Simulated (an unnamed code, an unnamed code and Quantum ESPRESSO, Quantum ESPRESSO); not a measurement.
# MnHO2 monolayer: Hubbard U from linear response

Aim: a Hubbard U for Mn in MnHO2 monolayer from linear response.

Main program and level: the unnamed code and Quantum ESPRESSO 7.5; functionals named at each step; plane waves, U on orthogonalised atomic orbitals unless named otherwise, collinear spin, no spin–orbit coupling.

**1. The structure**

The cell holds 4 atoms: 1 Mn, 2 O and 1 H. Cell: a = 3.177 Å, b = 2.888 Å, c = 18.055 Å, α = 90.0°, β = 90.0°, γ = 117.0°. It derives from MnHO2. one layer cut from the bulk crystal, unrelaxed, 15 A of vacuum. Vacuum lies along c.

The cell comes from a database of computed structures, and need not be the one that the compound takes in experiment.

**2. The magnetic state**

The response depends on the magnetic state, so a state is chosen first, with a typed U.

3 starts were run under PBE with U = 3.8 eV on Mn d, ortho-atomic projectors, Quantum ESPRESSO with GBRV potentials; the lowest per atom is taken, and its run is shown. Energies are taken at zero occupation width.

File pw.in:

```
&control
  calculation = 'scf'
  prefix = 'pw'
  outdir = './tmp/'
  pseudo_dir = './pseudo/'
  verbosity = 'low'
/
&system
  ibrav = 0
  nat = 8
  ntyp = 4
  ecutwfc = 45
  ecutrho = 360
  nbnd = 40
  occupations = 'smearing'
  smearing = 'fd'
  degauss = 0.00367493
  nspin = 2
  starting_magnetization(1) = 0.3000
  starting_magnetization(2) = -0.3000
/
&electrons
  conv_thr = 2.0e-08
  electron_maxstep = 120
  mixing_beta = 0.3
  mixing_mode = 'plain'
/
ATOMIC_SPECIES
  Mn1 54.9380 Mn.upf
  Mn2 54.9380 Mn.upf
  O 15.9990 O.upf
  H 1.0080 H.upf
CELL_PARAMETERS angstrom
  6.35369984 0.00000012 0.00000000
  -1.31282392 2.57250504 0.00000000
  0.00000000 0.00000000 18.05458500
ATOMIC_POSITIONS crystal
  Mn1 0.02684150 0.02684100 0.53187600
  Mn2 0.52684150 0.02684100 0.53187600
  O 0.38981200 0.38981150 0.47256800
  O 0.88981200 0.38981150 0.47256800
  O 0.16824150 0.66824100 0.58459300
  O 0.66824150 0.66824100 0.58459300
  H 0.40304900 0.40304850 0.41540700
  H 0.90304900 0.40304850 0.41540700
K_POINTS automatic
  4 8 1 0 0 0
HUBBARD {ortho-atomic}
U Mn1-3d 3.8
U Mn2-3d 3.8
```

Launch:

```sh
$ OMP_NUM_THREADS=1 mpirun -n 4 pw.x -nk 4 -in pw.in > pw.out
```

What it wrote:

```text
Program PWSCF v.7.5 starts
[...]
unit-cell volume          =    1991.4392 (a.u.)^3
     number of atoms/cell      =            8
[...]
number of electrons       =        56.00
     number of Kohn-Sham states=           40
     kinetic-energy cutoff     =      45.0000  Ry
     charge density cutoff     =     360.0000  Ry
     scf convergence threshold =      2.0E-08
[...]
Exchange-correlation=  SLA  PW   PBX  PBC
[...]
Hubbard projectors: ortho-atomic
     Hubbard parameters of DFT+U (Dudarev formulation) in eV:
[...]
atomic species   magnetization
[...]
number of k points=    18  Fermi-Dirac smearing, width (Ry)=  0.0037
[...]
Number of occupied Hubbard levels =   10.0000
     Atomic wfc used for Hubbard projectors are orthogonalized
[...]
iteration #  1     ecut=    45.00 Ry     beta= 0.30
[...]
Number of occupied Hubbard levels =    9.0030
[...]
total energy              =    -553.19672332 Ry
     estimated scf accuracy    <       3.02589947 Ry
     total magnetization       =    -0.00 Bohr mag/cell
     absolute magnetization    =     8.30 Bohr mag/cell
     iteration #  2     ecut=    45.00 Ry     beta= 0.30
[...]
total energy              =    -553.68854568 Ry
     estimated scf accuracy    <       0.61332300 Ry
     total magnetization       =    -0.00 Bohr mag/cell
     absolute magnetization    =     8.25 Bohr mag/cell
[...]
k =-0.5000-1.4901 0.0000 ( 10220 PWs)   bands (ev):
[...]
------ SPIN DOWN ----------
[...]
k = 0.2500 0.7450 0.0000 ( 10130 PWs)   bands (ev):
[...]
k = 0.2500 1.0538 0.0000 ( 10166 PWs)   bands (ev):
[...]
k = 0.2500-0.4899 0.0000 ( 10128 PWs)   bands (ev):
[...]
k = 0.2500-0.1811 0.0000 ( 10139 PWs)   bands (ev):
[...]
k =-0.5000-0.2552 0.0000 ( 10154 PWs)   bands (ev):
[...]
k =-0.5000 0.3623 0.0000 ( 10152 PWs)   bands (ev):
[...]
k =-0.5000 0.6710 0.0000 ( 10177 PWs)   bands (ev):
[...]
k =-0.5000-1.4901 0.0000 ( 10220 PWs)   bands (ev):
[...]
-4.1067  -3.2768  -2.3113  -2.1999  -0.1303   1.8770   2.0586   2.2026
     2.5650   2.6229   3.3821   3.4872   5.9653   5.9909   6.5894   6.6592
     the Fermi energy is    -1.1445 ev
!    total energy              =    -553.81986229 Ry
     estimated scf accuracy    <          3.6E-09 Ry
     smearing contrib. (-TS)   =      -0.00000221 Ry
     internal energy E=F+TS    =    -553.81986008 Ry
     The total energy is F=E-TS. E is the sum of the following terms:
     one-electron contribution =   -2944.74719382 Ry
     hartree contribution      =    1476.68524231 Ry
     xc contribution           =     -83.86391180 Ry
     ewald contribution        =     997.88720758 Ry
     Hubbard energy            =       0.21879565 Ry
     total magnetization       =    -0.00 Bohr mag/cell
     absolute magnetization    =     8.35 Bohr mag/cell
     convergence has been achieved in  15 iterations
=------------------------------------------------------------------------------=
   JOB DONE.
=------------------------------------------------------------------------------=
```

Run time: 2.5 min. Hardware: 4 MPI ranks of Arm Neoverse V1, shared host; peak memory 1.8 GiB.

| start | atoms | final state | energy (meV an atom) |
| --- | --- | --- | --- |
| parallel + | 4 | ferromagnetic | 2.1 |
| compensated q=(1/2,0,0) +− | 8 | antiferromagnetic | 0.0 |
| compensated q=(0,1/2,0) +− | 8 | antiferromagnetic | 1.1 |

Spin moment in the sphere by atom:

| atom | spin moment in the sphere (μB) |
| --- | --- |
| Mn1 | 3.34 |
| Mn2 | -3.34 |
| O3 | 0.02 |
| O4 | -0.02 |
| O5 | -0.07 |
| O6 | 0.07 |
| H7 | 0.00 |
| H8 | 0.00 |

**3. Reference state for the response (PBE, q = 0 alone, QE, GBRV)**

The response needs a tightly converged ground state with the Hubbard machinery on and a vanishing or chosen U.

The potential files are GBRV's for PBE; pw.x takes the functional from them.

pw.in, as its differences from that of step 2:

```diff
@@ -14,2 +14,3 @@
   nbnd = 40
+  force_symmorphic = .true.
   occupations = 'smearing'
@@ -18,7 +19,7 @@
   nspin = 2
-  starting_magnetization(1) = 0.3000
-  starting_magnetization(2) = -0.3000
+  starting_magnetization(1) = 0.2467
+  starting_magnetization(2) = -0.2467
 /
 &electrons
-  conv_thr = 2.0e-08
+  conv_thr = 2.0e-11
   electron_maxstep = 120
@@ -48,3 +49,3 @@
 HUBBARD {ortho-atomic}
-U Mn1-3d 3.8
-U Mn2-3d 3.8
+U Mn1-3d 1e-08
+U Mn2-3d 1e-08
```

What it wrote:

```text
[banner, memory and clock lines left out]
Program PWSCF v.7.5 starts
[...]
unit-cell volume          =    1991.4392 (a.u.)^3
     number of atoms/cell      =            8
[...]
number of electrons       =        56.00
     number of Kohn-Sham states=           40
     kinetic-energy cutoff     =      45.0000  Ry
     charge density cutoff     =     360.0000  Ry
     scf convergence threshold =      2.0E-11
[...]
Exchange-correlation=  SLA  PW   PBX  PBC
[...]
Hubbard projectors: ortho-atomic
     Hubbard parameters of DFT+U (Dudarev formulation) in eV:
[...]
atomic species   magnetization
[...]
number of k points=    18  Fermi-Dirac smearing, width (Ry)=  0.0037
[...]
Number of occupied Hubbard levels =   10.0000
     Atomic wfc used for Hubbard projectors are orthogonalized
[...]
iteration #  1     ecut=    45.00 Ry     beta= 0.30
[...]
Number of occupied Hubbard levels =    8.9415
[...]
total energy              =    -553.30325903 Ry
     estimated scf accuracy    <       3.14420672 Ry
     total magnetization       =    -0.00 Bohr mag/cell
     absolute magnetization    =     7.60 Bohr mag/cell
     iteration #  2     ecut=    45.00 Ry     beta= 0.30
[...]
total energy              =    -553.51596619 Ry
     estimated scf accuracy    <       2.95261777 Ry
     total magnetization       =    -0.00 Bohr mag/cell
[...]
k = 0.2500-0.7986 0.0000 ( 10177 PWs)   bands (ev):
[...]
k =-0.5000-0.2552 0.0000 ( 10154 PWs)   bands (ev):
[...]
k =-0.5000-1.4901 0.0000 ( 10220 PWs)   bands (ev):
[...]
------ SPIN DOWN ----------
[...]
k = 0.2500 0.7450 0.0000 ( 10130 PWs)   bands (ev):
[...]
k = 0.2500 1.0538 0.0000 ( 10166 PWs)   bands (ev):
[...]
k = 0.2500-0.4899 0.0000 ( 10128 PWs)   bands (ev):
[...]
k = 0.2500-0.1811 0.0000 ( 10139 PWs)   bands (ev):
[...]
k =-0.5000-0.2552 0.0000 ( 10154 PWs)   bands (ev):
[...]
k =-0.5000 0.3623 0.0000 ( 10152 PWs)   bands (ev):
[...]
k =-0.5000 0.6710 0.0000 ( 10177 PWs)   bands (ev):
[...]
k =-0.5000-1.4901 0.0000 ( 10220 PWs)   bands (ev):
[...]
-3.1019  -2.7914  -1.9183  -1.3540   0.0381   0.4093   0.9030   0.9740
     1.6667   1.9930   3.2035   3.3017   6.0152   6.0353   6.6639   6.7246
     the Fermi energy is    -0.8316 ev
!    total energy              =    -554.06392901 Ry
     estimated scf accuracy    <          1.7E-11 Ry
     smearing contrib. (-TS)   =      -0.00012352 Ry
     internal energy E=F+TS    =    -554.06380549 Ry
     The total energy is F=E-TS. E is the sum of the following terms:
     one-electron contribution =   -2945.22095296 Ry
     hartree contribution      =    1476.99767321 Ry
     xc contribution           =     -83.72773333 Ry
     ewald contribution        =     997.88720758 Ry
     Hubbard energy            =       0.00000000 Ry
     total magnetization       =    -0.00 Bohr mag/cell
     absolute magnetization    =     7.56 Bohr mag/cell
     convergence has been achieved in  19 iterations
```

The job ended after 3 min (4 MPI ranks; peak memory 1.8 GiB; 12 min of CPU time).

Read from the output:

* magnetization: 0 μB
* final state: antiferromagnetic
* largest moment: 3.069 μB

**4. Reference state for the response, fixed occupations (PBE, q = 0 alone, QE, GBRV)**

hp.x divides by the density of states at the Fermi energy when occupations are smeared, so a state with whole occupations is run again with fixed ones.

pw.in, as its differences from that of step 3:

```diff
@@ -15,8 +15,5 @@
   force_symmorphic = .true.
-  occupations = 'smearing'
-  smearing = 'fd'
-  degauss = 0.00367493
+  occupations = 'fixed'
+  tot_magnetization = 0
   nspin = 2
-  starting_magnetization(1) = 0.2467
-  starting_magnetization(2) = -0.2467
 /
@@ -27,2 +24,4 @@
   mixing_mode = 'plain'
+  startingpot = 'file'
+  startingwfc = 'file'
 /
```

What it wrote:

```text
[banner, memory and clock lines left out]
Program PWSCF v.7.5 starts
[...]
unit-cell volume          =    1991.4392 (a.u.)^3
     number of atoms/cell      =            8
[...]
number of electrons       =        56.00 (up:  28.00, down:  28.00)
     number of Kohn-Sham states=           40
     kinetic-energy cutoff     =      45.0000  Ry
     charge density cutoff     =     360.0000  Ry
     scf convergence threshold =      2.0E-11
[...]
Exchange-correlation=  SLA  PW   PBX  PBC
[...]
Hubbard projectors: ortho-atomic
     Hubbard parameters of DFT+U (Dudarev formulation) in eV:
[...]
atomic species   magnetization
[...]
number of k points=    18
[...]
Number of occupied Hubbard levels =   10.3938
     Atomic wfc used for Hubbard projectors are orthogonalized
[...]
iteration #  1     ecut=    45.00 Ry     beta= 0.30
[...]
Number of occupied Hubbard levels =   10.3956
[...]
total energy              =    -554.06389977 Ry
     estimated scf accuracy    <       0.00000696 Ry
     total magnetization       =    -0.00 Bohr mag/cell
     absolute magnetization    =     7.56 Bohr mag/cell
     iteration #  2     ecut=    45.00 Ry     beta= 0.30
[...]
total energy              =    -554.06390118 Ry
     estimated scf accuracy    <       0.00000125 Ry
     total magnetization       =     0.00 Bohr mag/cell
     absolute magnetization    =     7.56 Bohr mag/cell
[...]
k = 0.2500-1.1073 0.0000 ( 10178 PWs)   bands (ev):
[...]
k = 0.2500-0.7986 0.0000 ( 10177 PWs)   bands (ev):
[...]
k =-0.5000-0.2552 0.0000 ( 10154 PWs)   bands (ev):
[...]
k =-0.5000-1.4901 0.0000 ( 10220 PWs)   bands (ev):
[...]
------ SPIN DOWN ----------
[...]
k = 0.2500 0.7450 0.0000 ( 10130 PWs)   bands (ev):
[...]
k = 0.2500 1.0538 0.0000 ( 10166 PWs)   bands (ev):
[...]
k = 0.2500-0.4899 0.0000 ( 10128 PWs)   bands (ev):
[...]
k = 0.2500-0.1811 0.0000 ( 10139 PWs)   bands (ev):
[...]
k =-0.5000-0.2552 0.0000 ( 10154 PWs)   bands (ev):
[...]
k =-0.5000 0.3623 0.0000 ( 10152 PWs)   bands (ev):
[...]
k =-0.5000 0.6710 0.0000 ( 10177 PWs)   bands (ev):
[...]
k =-0.5000-1.4901 0.0000 ( 10220 PWs)   bands (ev):
[...]
-3.0881  -2.7773  -1.9041  -1.3410   0.0509   0.4230   0.9177   0.9880
     1.6802   2.0041   3.2082   3.3068   6.0227   6.0437   6.6660   6.7268
     highest occupied, lowest unoccupied level (ev):    -0.9858   -0.6849
!    total energy              =    -554.06390146 Ry
     estimated scf accuracy    <          1.2E-11 Ry
     The total energy is the sum of the following terms:
     one-electron contribution =   -2945.27205503 Ry
     hartree contribution      =    1477.05000258 Ry
     xc contribution           =     -83.72905659 Ry
     ewald contribution        =     997.88720758 Ry
     Hubbard energy            =       0.00000000 Ry
     total magnetization       =    -0.00 Bohr mag/cell
     absolute magnetization    =     7.56 Bohr mag/cell
     convergence has been achieved in  10 iterations
```

Elapsed: 96 s, on 4 MPI ranks; peak memory 1.8 GiB.

This step gave:

- magnetization: 0 μB
- final state: antiferromagnetic
- largest moment: 3.069 μB

**5. PBE, q = 0 alone, QE, GBRV**

The cheapest recipe shifts the site in the one cell. hp.x does this by perturbation theory on a saved ground state with a vanishing U.

File hp.in:

```
&inputhp
  prefix = 'pw'
  outdir = './tmp/'
  nq1 = 1, nq2 = 1, nq3 = 1
  conv_thr_chi = 1.0e-06
  iverbosity = 2
/
```

Launch:

```sh
$ OMP_NUM_THREADS=1 mpirun -n 4 hp.x -nk 4 -in hp.in > hp.out
```

What it wrote:

```text
[banner, memory and clock lines left out]
Program HP v.7.5 starts
[...]
Calculation of Hubbard parameters using the HP code based on DFPT
[...]
Exchange-correlation= PBE
[...]
unit-cell volume          =     1991.4392 (a.u.)^3
     number of atoms/cell      =             8
[...]
Input Hubbard parameters (in eV):
[...]
The grid of q-points ( 1, 1, 1)  (  1 q-points ) :
[...]
Calculation for q #   1 = (   0.0000000   0.0000000   0.0000000 )
[...]
G cutoff = 1314.6008  ( 229835 G-vectors)     FFT grid: ( 75, 36,216)
     G cutoff =  657.3004  (  81315 G-vectors)  smooth grid: ( 54, 24,150)
[...]
Atomic wfc used for the projector on the Hubbard manifold are orthogonalized
[...]
atom #  1   q point #   1   iter #   1
      chi:   1  -0.3367832270
      chi:   2   0.0461496704
[...]
atom #  1   q point #   1   iter #   2
      chi:   1   0.1651414497   residue:    0.5019246768
      chi:   2  -0.0680531931   residue:    0.1142028635
[...]
atom #  1   q point #   1   iter #   3
      chi:   1  -0.1023359830   residue:    0.2674774327
      chi:   2   0.0070847170   residue:    0.0751379100
[...]
atom #  1   q point #   1   iter #   4
      chi:   1  -0.1187546394   residue:    0.0164186564
      chi:   2   0.0050906961   residue:    0.0019940209
[...]
atom #  1   q point #   1   iter #   5
[...]
atom #  1   q point #   1   iter #   6
[...]
atom #  1   q point #   1   iter #  13
[...]
atom #  1   q point #   1   iter #  14
[...]
chi:   2   0.0046976890   residue:    0.0000153874
[...]
atom #  1   q point #   1   iter #  15
      chi:   1  -0.1132840572   residue:    0.0000006367
      chi:   2   0.0046973703   residue:    0.0000003187
[...]
CONVERGENCE HAS BEEN REACHED
[...]
q #   1 =  0.000000000   0.000000000   0.000000000
     Post-processing calculation of Hubbard parameters ...
[...]
```

Wall time 14 min (4 MPI ranks); peak memory 1.9 GiB.

Bare and screened response, and U:

| site | electrons | χ₀ (1/eV) | χ (1/eV) | U (eV) |
| --- | --- | --- | --- | --- |
| Mn (site 1 of hp.x) | 5.197 | -0.3368 | -0.1133 | 5.82 |
| Mn (site 2 of hp.x) | 5.197 | -0.3368 | -0.1133 | 5.82 |

For Mn the on-site elements alone give 1/χ₀ − 1/χ = 5.86 eV, and the program reports 5.82 eV from the full matrices.

Hubbard_parameters.dat:

```text
=-------------------------------------------------------------------------------=

                                 Hubbard U parameters:

       site n.  type  label  spin  new_type  new_label  manifold  Hubbard U (eV)
         1        1   Mn1      1      1         Mn1        3d       5.8165
         2        2   Mn2     -1      1         Mn1        3d       5.8165

  =-------------------------------------------------------------------------------=

          chi0 matrix :
   -0.336783    0.046150

    0.046150   -0.336783

          chi matrix :
   -0.113284    0.004697

    0.004697   -0.113284

        chi0^{-1} matrix :
   -3.026091   -0.414668

   -0.414668   -3.026091

        chi^{-1} matrix :
   -8.842571   -0.366661

   -0.366661   -8.842571

         Hubbard matrix :
    5.816480   -0.048007

   -0.048007    5.816480
```

U on Mn is 5.82 eV. All images of the site are shifted together here, so the value is not converged.

The response is measured on a state that is antiferromagnetic, 3.1 μB.

**6. SCF at the computed U (PBE+U (5.82 eV, computed), QE, GBRV)**

A last run at the computed value shows what it does to the state.

pw.in, as its differences from that of step 4:

```diff
@@ -14,9 +14,11 @@
   nbnd = 40
-  force_symmorphic = .true.
-  occupations = 'fixed'
-  tot_magnetization = 0
+  occupations = 'smearing'
+  smearing = 'fd'
+  degauss = 0.00367493
   nspin = 2
+  starting_magnetization(1) = 0.2467
+  starting_magnetization(2) = -0.2467
 /
 &electrons
-  conv_thr = 2.0e-11
+  conv_thr = 2.0e-08
   electron_maxstep = 120
@@ -24,4 +26,2 @@
   mixing_mode = 'plain'
-  startingpot = 'file'
-  startingwfc = 'file'
 /
@@ -48,3 +48,3 @@
 HUBBARD {ortho-atomic}
-U Mn1-3d 1e-08
-U Mn2-3d 1e-08
+U Mn1-3d 5.82
+U Mn2-3d 5.82
```

Launch:

```sh
$ OMP_NUM_THREADS=1 mpirun -n 4 pw.x -nk 4 -in pw.in > pw.out
```

What it wrote:

```text
[banner, memory and clock lines left out]
Program PWSCF v.7.5 starts
[...]
unit-cell volume          =    1991.4392 (a.u.)^3
     number of atoms/cell      =            8
[...]
number of electrons       =        56.00
     number of Kohn-Sham states=           40
     kinetic-energy cutoff     =      45.0000  Ry
     charge density cutoff     =     360.0000  Ry
[...]
The total energy is F=E-TS. E is the sum of the following terms:
     one-electron contribution =   -2944.50441711 Ry
     hartree contribution      =    1476.54289823 Ry
     xc contribution           =     -83.93382471 Ry
     ewald contribution        =     997.88720758 Ry
     Hubbard energy            =       0.29817706 Ry
     total magnetization       =    -0.00 Bohr mag/cell
     absolute magnetization    =     8.83 Bohr mag/cell
     convergence has been achieved in  15 iterations
[key lines of the parts left out:]
!    total energy              =    -553.70995962 Ry
the Fermi energy is    -1.2068 ev
```

Elapsed: 2.4 min, on 4 MPI ranks; peak memory 1.8 GiB.

This step gave:

```yaml
magnetization: 0 μB
final_state: antiferromagnetic
largest_moment: 3.466 μB
```

**7. Reference state for the response (PBE, q-mesh 1×2×1, QE, GBRV)**

The response needs a tightly converged ground state with the Hubbard machinery on and a vanishing or chosen U.

pw.in, as its differences from that of step 6:

```diff
@@ -14,2 +14,3 @@
   nbnd = 40
+  force_symmorphic = .true.
   occupations = 'smearing'
@@ -22,3 +23,3 @@
 &electrons
-  conv_thr = 2.0e-08
+  conv_thr = 2.0e-11
   electron_maxstep = 120
@@ -48,3 +49,3 @@
 HUBBARD {ortho-atomic}
-U Mn1-3d 5.82
-U Mn2-3d 5.82
+U Mn1-3d 1e-08
+U Mn2-3d 1e-08
```

What it wrote:

```text
[banner, memory and clock lines left out]
Program PWSCF v.7.5 starts
[...]
unit-cell volume          =    1991.4392 (a.u.)^3
     number of atoms/cell      =            8
[...]
number of electrons       =        56.00
     number of Kohn-Sham states=           40
     kinetic-energy cutoff     =      45.0000  Ry
     charge density cutoff     =     360.0000  Ry
[...]
The total energy is F=E-TS. E is the sum of the following terms:
     one-electron contribution =   -2945.22095296 Ry
     hartree contribution      =    1476.99767321 Ry
     xc contribution           =     -83.72773333 Ry
     ewald contribution        =     997.88720758 Ry
     Hubbard energy            =       0.00000000 Ry
     total magnetization       =    -0.00 Bohr mag/cell
     absolute magnetization    =     7.56 Bohr mag/cell
     convergence has been achieved in  19 iterations
[key lines of the parts left out:]
!    total energy              =    -554.06392901 Ry
the Fermi energy is    -0.8316 ev
```

The job ended after 3.1 min (4 MPI ranks; peak memory 1.8 GiB).

This step gave:

```
magnetization  : 0 μB
final state    : antiferromagnetic
largest moment : 3.069 μB
```

[end of part 1 of 3]

[Logs and program files are shortened in this print: banners, set-up blocks, solver, clock and traceback lines can be left out without a mark of their own.]

[Logs are printed without paths, hosts, clocks, repeated set-up lines and the standing remarks that a program may print on its own settings, such as how far it seeks lower states.]

[Hosts, paths, dates, database ids (printed as entryN), source tags and the programs' standing remarks are cut or masked in the printed files.]

[Where a cell is said to come from a database of computed structures, the database is the Materials Project.]
